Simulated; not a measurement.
# Magnetic state of Cr3GaN from several starts

Wanted: the moments of Cr3GaN and the energy of each order that was tried.

Method: PBEsol; plane-wave spin-polarised DFT, collinear, PAW, self-consistent single point; PAW set soft_1.

## Step 1: The starting structure

The structure is cubic, space group Pm-3m (No. 221). The conventional cell has a = 3.829 Å, b = 3.829 Å, c = 3.829 Å, α = 90.00°, β = 90.00°, γ = 90.00°. Nearest to Cr lie 2 N at 1.91 Å. Nearest to Ga lie 12 Cr at 2.71 Å. Nearest to N lie 6 Cr at 1.91 Å. Farther neighbours and most contacts between anions are not listed.

## Step 2: Order 1, typed as ferro +++

The first start has every moment pointing the same way.

File input.yaml:

```yaml
crystal:
  lattice:
    - [3.829202, 0.0, 0.0]
    - [0.0, 3.829202, 0.0]
    - [0.0, 0.0, 3.829202]
  atoms:
    - { symbol: Cr, position: [0.5, 0.0, 0.5], spin: 2.5 }
    - { symbol: Cr, position: [0.0, 0.5, 0.5], spin: 2.5 }
    - { symbol: Cr, position: [0.5, 0.5, 0.0], spin: 2.5 }
    - { symbol: Ga, position: [0.0, 0.0, 0.0] }
    - { symbol: "N", position: [0.5, 0.5, 0.5] }
magnetization:
  spin_polarized: true
kpoints:
  mp_grid: { grid: [10, 10, 10] }
hamiltonian:
  xc: pbesol
  pseudopotentials: { kind: paw, paw: { folder: soft_1 }, xc_functional: pbe }
scf:
  occupations: { method: fermi_dirac, width: 0.1 }
  lower_state_search: "off"
checkpoint:
  write: ground.run
  compress: false
  write_wavefunctions: false
  write_every: 100000
```

Command:

```sh
$ dft run input.yaml --threads 4 --pin off --max-ram 8192MiB --backend cpu --events-out ev --progress --plain --runs-dir out
```

Numbers of over 12 decimals in the logs are rounded to 6 here.

What it wrote:

```text
Engine: dft, aarch64-unknown-linux-gnu
Pseudopotentials: kind: paw
Pseudopotential: Cr, paw, valence charge 14, recommended cutoff 420 eV (normal), soft_1/Cr.paw
Pseudopotential: Ga, paw, valence charge 13, recommended cutoff 420 eV (normal), soft_1/Ga.paw
Pseudopotential: N, paw, valence charge 5, recommended cutoff 420 eV (normal), soft_1/N.paw
Functional definition: PBEsol
  exchange = pbesol_x
  correlation = pbesol_c
Crystal: 5 atoms, lattice volume = 56.147 Å³
Basis set: ecut = 420 eV, 1045 PW (Γ)
Bands: 41, of which v1, the nominal top of the filled ones, is band 30 counted from 1 (29 counted from 0)
Symmetry: 48 space group operations
Space group: Pm-3m (ITA 221), of the structure as read, at distance tolerance 3.8e-5 Å
Magnetic group: BNS 221.92 (UNI 1594), of the structure as read, at distance tolerance 3.8e-5 Å
k-points: 56 of 1000
Non-local potential: Cr, projectors of the file, l = 0: 3, l = 1: 2, l = 2: 3, l = 3: 1
Non-local potential: Ga, projectors of the file, l = 0: 2, l = 1: 2, l = 2: 3, l = 3: 1
Non-local potential: N, projectors of the file, l = 0: 2, l = 1: 2, l = 2: 1
PAW form: soft (Blöchl's): semilocal exchange-correlation on the pseudo side does not see the compensation charge
PAW frozen core: Cr, regenerated for the run's functional, and the local potential with it (the file was generated under x = pbe(κ = 0.804, μ = 0.219515), c = pbe(β = 0.066725))
PAW frozen core: Ga, regenerated for the run's functional, and the local potential with it (the file was generated under x = pbe(κ = 0.804, μ = 0.219515), c = pbe(β = 0.066725))
PAW frozen core: N, regenerated for the run's functional, and the local potential with it (the file was generated under x = pbe(κ = 0.804, μ = 0.219515), c = pbe(β = 0.066725))
PAW one-centre angular grid: Cr, 590 points (default); XC on 64 Gauss nodes
PAW one-centre angular grid: Ga, 590 points (default); XC on 64 Gauss nodes
PAW one-centre angular grid: N, 110 points (default); XC on 64 Gauss nodes
Initial density: superposition of atomic densities (chi_scale 0.1, normalization cell, long waves kept (reshape's long-wave potential 0.01 eV rms))
Starting moments: Σ|m| = 7.5 μB on 3 of 5 sites
Initial wavefunctions: pseudopotential atomic-orbital guess
Functional: x = pbesol(κ = 0.804, μ = 0.123457), c = pbesol(β = 0.046)
SCF iter   1: F=—  HF=-14173.271938 eV  |F-HF|=—  |Δ(HF+E_count)|=         —  Δρ=1.74e-1 (↑1.74e-1 ↓5.08e-2)  dr2=1.66e1  dr2_m=4.80e0  M=4.324 μB ∫|m|=4.551 μB  β_m=0.30  ethr=3.10e-3  ⟨swp⟩=5.4  Hψ=14619  notcnv=0
preconditioner: auto → Kerker (q_TF=auto, 2.759 Å⁻¹)  [metal: Δε(μ)=0.005 eV  Ē_g=11.354 eV  σ=0.100 eV  W_gap=0.01  n_scr=18 (ndim 8)  ℏωp=29.7 eV  f_vac=0.000  D(μ)=6.81/eV (n_scr^D=92)]
spin=Collinear: Kerker preconditioning applied to the charge; magnetization (m = ρ↑ − ρ↓) channel mixes plain (no charge-response kernel on spin).
SCF iter   2: F=—  HF=-14170.979326 eV  |F-HF|=—  |Δ(HF+E_count)|=    2.29e0  Δρ=8.10e-2 (↑8.10e-2 ↓4.02e-2)  dr2=2.64e0  dr2_m=1.54e0  M=4.716 μB ∫|m|=4.975 μB  β_m=0.30  ethr=3.10e-3  ⟨swp⟩=2.8  Hψ=9792  notcnv=0  defer=71
SCF iter   3: F=—  HF=-14170.646818 eV  |F-HF|=—  |Δ(HF+E_count)|=   3.33e-1  Δρ=3.85e-2 (↑3.85e-2 ↓3.85e-2)  dr2=3.27e-1  dr2_m=6.43e-1  M=4.758 μB ∫|m|=5.050 μB  β_m=0.30  ethr=3.10e-3  ⟨swp⟩=2.0  Hψ=6955  notcnv=0  defer=71
SCF iter   4: F=—  HF=-14170.601089 eV  |F-HF|=—  |Δ(HF+E_count)|=   4.57e-2  Δρ=3.12e-2 (↑3.01e-2 ↓3.12e-2)  dr2=8.37e-3  dr2_m=4.80e-1  M=4.495 μB ∫|m|=4.802 μB  β_m=0.30  ethr=5.45e-4  ⟨swp⟩=2.9  Hψ=8228  notcnv=0  defer=72
SCF iter   5: F=—  HF=-14170.663304 eV  |F-HF|=—  |Δ(HF+E_count)|=   6.22e-2  Δρ=2.71e-2 (↑2.45e-2 ↓2.71e-2)  dr2=4.85e-3  dr2_m=3.40e-1  M=4.315 μB ∫|m|=4.625 μB  β_m=0.30  ethr=1.40e-5  ⟨swp⟩=2.1  Hψ=8142  notcnv=0  defer=69
SCF iter   6: F=—  HF=-14170.709079 eV  |F-HF|=—  |Δ(HF+E_count)|=   4.58e-2  Δρ=2.27e-2 (↑2.16e-2 ↓2.27e-2)  dr2=1.21e-3  dr2_m=2.52e-1  M=4.148 μB ∫|m|=4.457 μB  β_m=0.30  ethr=8.08e-6  ⟨swp⟩=2.0  Hψ=7520  notcnv=0  defer=69
SCF iter   7: F=—  HF=-14170.739926 eV  |F-HF|=—  |Δ(HF+E_count)|=   3.08e-2  Δρ=2.13e-2 (↑2.13e-2 ↓2.01e-2)  dr2=1.67e-3  dr2_m=2.20e-1  M=3.939 μB ∫|m|=4.247 μB  β_m=0.30  ethr=2.02e-6  ⟨swp⟩=2.0  Hψ=7383  notcnv=0  defer=69
SCF iter   8: F=—  HF=-14170.765363 eV  |F-HF|=—  |Δ(HF+E_count)|=   2.54e-2  Δρ=1.98e-2 (↑1.98e-2 ↓1.85e-2)  dr2=1.58e-3  dr2_m=1.88e-1  M=3.750 μB ∫|m|=4.055 μB  β_m=0.30  ethr=2.02e-6  ⟨swp⟩=2.0  Hψ=7174  notcnv=0  defer=69
SCF iter   9: F=—  HF=-14170.787008 eV  |F-HF|=—  |Δ(HF+E_count)|=   2.16e-2  Δρ=1.74e-2 (↑1.74e-2 ↓1.73e-2)  dr2=8.38e-5  dr2_m=1.55e-1  M=3.587 μB ∫|m|=3.887 μB  β_m=0.30  ethr=2.02e-6  ⟨swp⟩=2.0  Hψ=7898  notcnv=0  defer=69
SCF iter  10: F=—  HF=-14170.806600 eV  |F-HF|=—  |Δ(HF+E_count)|=   1.96e-2  Δρ=1.77e-2 (↑1.77e-2 ↓1.65e-2)  dr2=1.19e-3  dr2_m=1.50e-1  M=3.388 μB ∫|m|=3.684 μB  β_m=0.30  ethr=1.40e-7  ⟨swp⟩=2.6  Hψ=8252  notcnv=0  defer=69
[...]
spin-set hold released at iteration 15 (site moments' squared step at or under half its running peak, from the soft ceiling on): the magnetisation degrees of freedom join the quasi-Newton model from the next iteration; the mixer history was flushed
[...]
SCF iter  21: F=—  HF=-14171.048934 eV  |F-HF|=—  |Δ(HF+E_count)|=   1.00e-3  Δρ=1.09e-3 (↑1.09e-3 ↓6.84e-4)  dr2=3.77e-4  dr2_m=2.36e-4  M=0.095 μB ∫|m|=0.114 μB  β_m=0.75  ethr=8.88e-8  ⟨swp⟩=3.0  Hψ=9186  notcnv=0  defer=36
SCF iter  22: F=—  HF=-14171.049223 eV  |F-HF|=—  |Δ(HF+E_count)|=   2.89e-4  Δρ=6.27e-4 (↑3.11e-4 ↓6.27e-4)  dr2=1.32e-4  dr2_m=6.99e-5  M=0.054 μB ∫|m|=0.064 μB  β_m=0.70  ethr=8.88e-8  ⟨swp⟩=2.5  Hψ=8483  notcnv=0  defer=36
SCF iter  23: F=—  HF=-14171.049304 eV  |F-HF|=—  |Δ(HF+E_count)|=   8.07e-5  Δρ=3.62e-4 (↑2.75e-4 ↓3.62e-4)  dr2=7.94e-5  dr2_m=1.50e-5  M=0.023 μB ∫|m|=0.027 μB  β_m=0.68  ethr=8.88e-8  ⟨swp⟩=2.1  Hψ=7253  notcnv=0  defer=36
SCF iter  24: F=—  HF=-14171.049307 eV  |F-HF|=—  |Δ(HF+E_count)|=   3.43e-6  Δρ=1.35e-4 (↑1.35e-4 ↓1.09e-4)  dr2=1.38e-5  dr2_m=1.19e-6  M=0.002 μB ∫|m|=0.003 μB  β_m=0.84  ethr=8.88e-8  ⟨swp⟩=2.7  Hψ=8260  notcnv=0  defer=37
SCF iter  25: F=—  HF=-14171.049306 eV  |F-HF|=—  |Δ(HF+E_count)|=   1.44e-6  Δρ=2.58e-5 (↑2.07e-5 ↓2.58e-5)  dr2=6.08e-7  dr2_m=2.61e-8  M=0.000 μB ∫|m|=0.000 μB  β_m=0.90  ethr=2.30e-8  ⟨swp⟩=2.8  Hψ=8524  notcnv=0  defer=37
iter 26 did not close the SCF: its close was put off for a magnetic moment that had not settled (scf_convergence_deferred on its scf_iter line)
SCF iter  26: F=-14171.049305 eV  HF=-14171.049306 eV  |F-HF|=4.94e-8  |Δ(HF+E_count)|=   9.42e-8  Δρ=8.26e-6 (↑5.14e-6 ↓8.26e-6)  dr2=5.48e-8  dr2_m=5.60e-9  M=0.000 μB ∫|m|=0.000 μB  β_m=0.91  ethr=1.67e-10  ⟨swp⟩=1.1  Hψ=10201  notcnv=0
iter 27 did not close the SCF: its close was put off for a magnetic moment that had not settled (scf_convergence_deferred on its scf_iter line)
SCF iter  27: F=-14171.049306 eV  HF=-14171.049306 eV  |F-HF|=5.51e-10  |Δ(HF+E_count)|=   2.42e-9  Δρ=1.60e-6 (↑1.07e-6 ↓1.60e-6)  dr2=5.19e-10  dr2_m=7.10e-10  M=-0.000 μB ∫|m|=0.000 μB  β_m=0.96  ethr=9.13e-11  ⟨swp⟩=1.0  Hψ=13570  notcnv=0
SCF iter  28: F=-14171.049306 eV  HF=-14171.049306 eV  |F-HF|=3.27e-11  |Δ(HF+E_count)|=   1.59e-9  Δρ=3.71e-7 (↑3.17e-7 ↓3.71e-7)  dr2=8.40e-11  dr2_m=3.29e-11  M=-0.000 μB ∫|m|=0.000 μB  ethr=1.00e-12  ⟨swp⟩=1.0  Hψ=13021  notcnv=0
WARN: the starting moments were not kept: the SCF closed with an absolute magnetisation of 1.6e-5 μB, where they sum to 7.5 μB in size (3 sites). That is at most 0.1 of that sum. Measured as dr2_m measures the in/out step, that magnetisation stands 8.4e-11 eV from none, at or under the dr2_threshold of 1.0e-7 eV: it is no larger than a step whose dr2_m would equal this threshold. The system may hold no moment; this S [...]
SCF 1 converged in 28 iterations: F = -14171.049306 eV  dr2 = 8.40e-11
  greatest PAW one-centre occupation: 1.000 electrons in one spin orbital (limit 2), on the Cr atom at site 2 (counted from 0), in its partial waves of l = 0
SCF converged after 28 iterations
Magnetization: -0.0000 μB (30.0000 up, 30.0000 down)
Absolute magnetization: 0.0000 μB (∫|ρ↑−ρ↓|, with the PAW one-centre terms)
Spin contamination: 0.0000 ħ² per cell (⟨S²⟩ above its minimum at these occupations)
Per-site moments (μB) at R_I (Å): [(-3.80801823599891e-6, 0.7897729125), (-3.8080182361894934e-6, 0.7897729125), (-3.8080182360956142e-6, 0.7897729125), (5.913248546223621e-7, 1.116908), (2.1915914829948723e-7, 0.7897729125)]
Free energy (F): -14171.049306 eV
Harris-Foulkes:  -14171.049306 eV  (|F-HF|=3.27e-11)
Internal energy: -14170.872376 eV  (E = F + TS)
E sigma→0 (E₀):  -14170.960841 eV
Entropy (-TS):   -0.176929 eV (-35.386 meV/atom)
Fermi energy:    16.719874 eV
--- Per-component energies (eV) ---
  E_band       = -461.015701
  E_kinetic    = 1154.669655
  E_local      = -4835.956470  (includes V_loc(G=0)·N_el)
  E_nonlocal   = 76.138277
  E_hartree    = 2478.202894
  E_xc         = -468.754232
  E_vxc        = -574.704823  (∫ρ·V_xc dr)
  E_paw        = -5648.857704  (= ΣΔE_a)
  E_vpaw       = -1237.570879  (= ΣTr[D̂ρ^β])
  E_aug_tail   = 0.003389  (compensation charges beyond the density's cutoff)
  E_ewald      = -6927.689262
  E_core_change = 1.371077  (= ΣΔE_core)
  E_smearing   = -0.176929  (= −TS)
  E_closure    = -0.000000  (closes the sum)
  Σ components = -14171.049306   (vs F -14171.049306, Δ=0.00e0)
```

Wall time 8.9 s (4 threads of Arm Neoverse V2, shared host); peak memory 0.41 GiB.

The column dr2 measures how far the density is from self-consistency, as an energy; F and HF (Harris–Foulkes) agree once it is small.

The site moment vanishes on all atoms.

The run ends non-magnetic by the rule used here (no moment over 0.15 μB; the largest is 0.000).

## Step 3: Order 2, typed as ferri ++−

Now an order with opposed moments, at the same cutoff and smearing.

input.yaml, as its differences from that of step 2:

```diff
@@ -8,3 +8,3 @@
     - { symbol: Cr, position: [0.0, 0.5, 0.5], spin: 2.5 }
-    - { symbol: Cr, position: [0.5, 0.5, 0.0], spin: 2.5 }
+    - { symbol: Cr, position: [0.5, 0.5, 0.0], spin: -2.5 }
     - { symbol: Ga, position: [0.0, 0.0, 0.0] }
```

What it wrote:

```text
[...]
Crystal: 5 atoms, lattice volume = 56.147 Å³
Basis set: ecut = 420 eV, 1045 PW (Γ)
Bands: 41, of which v1, the nominal top of the filled ones, is band 30 counted from 1 (29 counted from 0)
Symmetry: 16 space group operations
[...]
k-points: 126 of 1000
[...]
Starting moments: Σ|m| = 7.5 μB on 3 of 5 sites
[...]
SCF iter   1: F=—  HF=-14173.812759 eV  |F-HF|=—  |Δ(HF+E_count)|=         —  Δρ=1.48e-1 (↑1.48e-1 ↓1.07e-1)  dr2=1.80e1  dr2_m=4.56e0  M=1.261 μB ∫|m|=4.525 μB  β_m=0.30  ethr=3.10e-3  ⟨swp⟩=5.2  Hψ=33083  notcnv=0
[...]
SCF iter   8: F=—  HF=-14170.979589 eV  |F-HF|=—  |Δ(HF+E_count)|=   1.57e-2  Δρ=1.49e-2 (↑1.49e-2 ↓1.41e-2)  dr2=9.85e-4  dr2_m=1.08e-1  M=1.065 μB ∫|m|=4.346 μB  β_m=0.30  ethr=1.56e-6  ⟨swp⟩=2.0  Hψ=18003  notcnv=0  defer=146
[...]
spin-set hold released at iteration 8 (site moments contracting): the magnetisation degrees of freedom join the quasi-Newton model from the next iteration; the mixer history was flushed
SCF iter   9: F=—  HF=-14170.991571 eV  |F-HF|=—  |Δ(HF+E_count)|=   1.20e-2  Δρ=1.27e-2 (↑1.27e-2 ↓1.25e-2)  dr2=8.29e-4  dr2_m=8.17e-2  M=1.020 μB ∫|m|=4.248 μB  β_m=0.34  ethr=1.56e-6  ⟨swp⟩=2.2  Hψ=15549  notcnv=0  defer=143
[...]
SCF iter  23: F=-14171.058698 eV  HF=-14171.058698 eV  |F-HF|=6.08e-9  |Δ(HF+E_count)|=   6.57e-9  Δρ=1.63e-6 (↑1.63e-6 ↓1.63e-6)  dr2=4.28e-9  dr2_m=1.78e-10  M=0.198 μB ∫|m|=2.131 μB  ethr=2.27e-11  ⟨swp⟩=1.0  Hψ=28684  notcnv=0
SCF 1 converged in 23 iterations: F = -14171.058698 eV  dr2 = 4.28e-9
[...]
SCF converged after 23 iterations
an eigenvalue changed by more than its tolerance at an iteration that met the thresholds in force, so the SCF went on 1 time: the last check found none over its tolerance
Magnetization: 0.1982 μB (30.0991 up, 29.9009 down)
Absolute magnetization: 2.1328 μB (∫|ρ↑−ρ↓|, with the PAW one-centre terms)
[...]
Per-site moments (μB) at R_I (Å): [(0.446364, 0.7897729125), (0.446364, 0.7897729125), (-0.729233, 0.7897729125), (-0.00273856, 1.116908), (-0.00431145, 0.7897729125)]
Free energy (F): -14171.058698 eV
[...]
Internal energy: -14170.891684 eV  (E = F + TS)
E sigma→0 (E₀):  -14170.975191 eV
Entropy (-TS):   -0.167013 eV (-33.403 meV/atom)
Fermi energy:    16.737976 eV
[...]
```

It took 16 s on 4 threads; peak memory 0.61 GiB.

Site moment by atom:

```csv
atom,site moment (μB)
Cr1,0.446
Cr2,0.446
Cr3,-0.729
Ga4,-0.003
N5,-0.004
```

The run ends ferrimagnetic, with moments up to 0.729 μB, 1.88 meV an atom below the first run in free energy.

## Step 4: Run 3 (antiferro q=(0,0,1/2) +−−++−)

Wavevectors q are in fractions of the reciprocal vectors of the first cell as typed.

The cell is doubled to 10 atoms to hold this order.

input.yaml, the sections that differ from step 3:

```yaml
crystal:
  lattice:
    - [3.829202, 0.0, 0.0]
    - [0.0, 3.829202, 0.0]
    - [0.0, 0.0, 7.658404]
  atoms:
    - { symbol: Cr, position: [0.5, 0.0, 0.25], spin: 2.5 }
    - { symbol: Cr, position: [0.5, 0.0, 0.75], spin: -2.5 }
    - { symbol: Cr, position: [0.0, 0.5, 0.25], spin: -2.5 }
    - { symbol: Cr, position: [0.0, 0.5, 0.75], spin: 2.5 }
    - { symbol: Cr, position: [0.5, 0.5, 0.0], spin: 2.5 }
    - { symbol: Cr, position: [0.5, 0.5, 0.5], spin: -2.5 }
    - { symbol: Ga, position: [0.0, 0.0, 0.0] }
    - { symbol: Ga, position: [0.0, 0.0, 0.5] }
    - { symbol: "N", position: [0.5, 0.5, 0.25] }
    - { symbol: "N", position: [0.5, 0.5, 0.75] }
kpoints:
  mp_grid: { grid: [10, 10, 5] }
# magnetization, hamiltonian, scf, checkpoint: as in step 3
```

What it wrote:

```text
[...]
Crystal: 10 atoms, lattice volume = 112.294 Å³
Basis set: ecut = 420 eV, 2153 PW (Γ)
Bands: 81, of which v1, the nominal top of the filled ones, is band 60 counted from 1 (59 counted from 0)
Symmetry: 8 space group operations
[...]
k-points: 63 of 500 (time reversal used)
[...]
Starting moments: Σ|m| = 15 μB on 6 of 10 sites
[...]
Free energy (F): -28342.098611 eV
[...]
Internal energy: -28341.744753 eV  (E = F + TS)
E sigma→0 (E₀):  -28341.921682 eV
Entropy (-TS):   -0.353858 eV (-35.386 meV/atom)
Fermi energy:    16.719878 eV
[...]
[key lines of the parts left out:]
SCF converged after 33 iterations
Magnetization: 0.0000 μB (60.0000 up, 60.0000 down)
```

It took 48 s on 4 threads; peak memory 0.9 GiB.

The site moment vanishes on all atoms.

The run ends non-magnetic by the rule used here (no moment over 0.15 μB; the largest is 0.000).

(Part 1 of 2 ends here.)

[Logs and program files are shortened in this print: banners, set-up blocks, solver, clock and traceback lines can be left out without a mark of their own.]

[Logs are printed without paths, hosts, clocks, repeated set-up lines and the standing remarks that a program may print on its own settings, such as how far it seeks lower states.]

[Hosts, paths, dates, database ids (printed as entryN), source tags and the programs' standing remarks are cut or masked in the printed files.]

[Where a cell is said to come from a database of computed structures, the database is the Materials Project.]
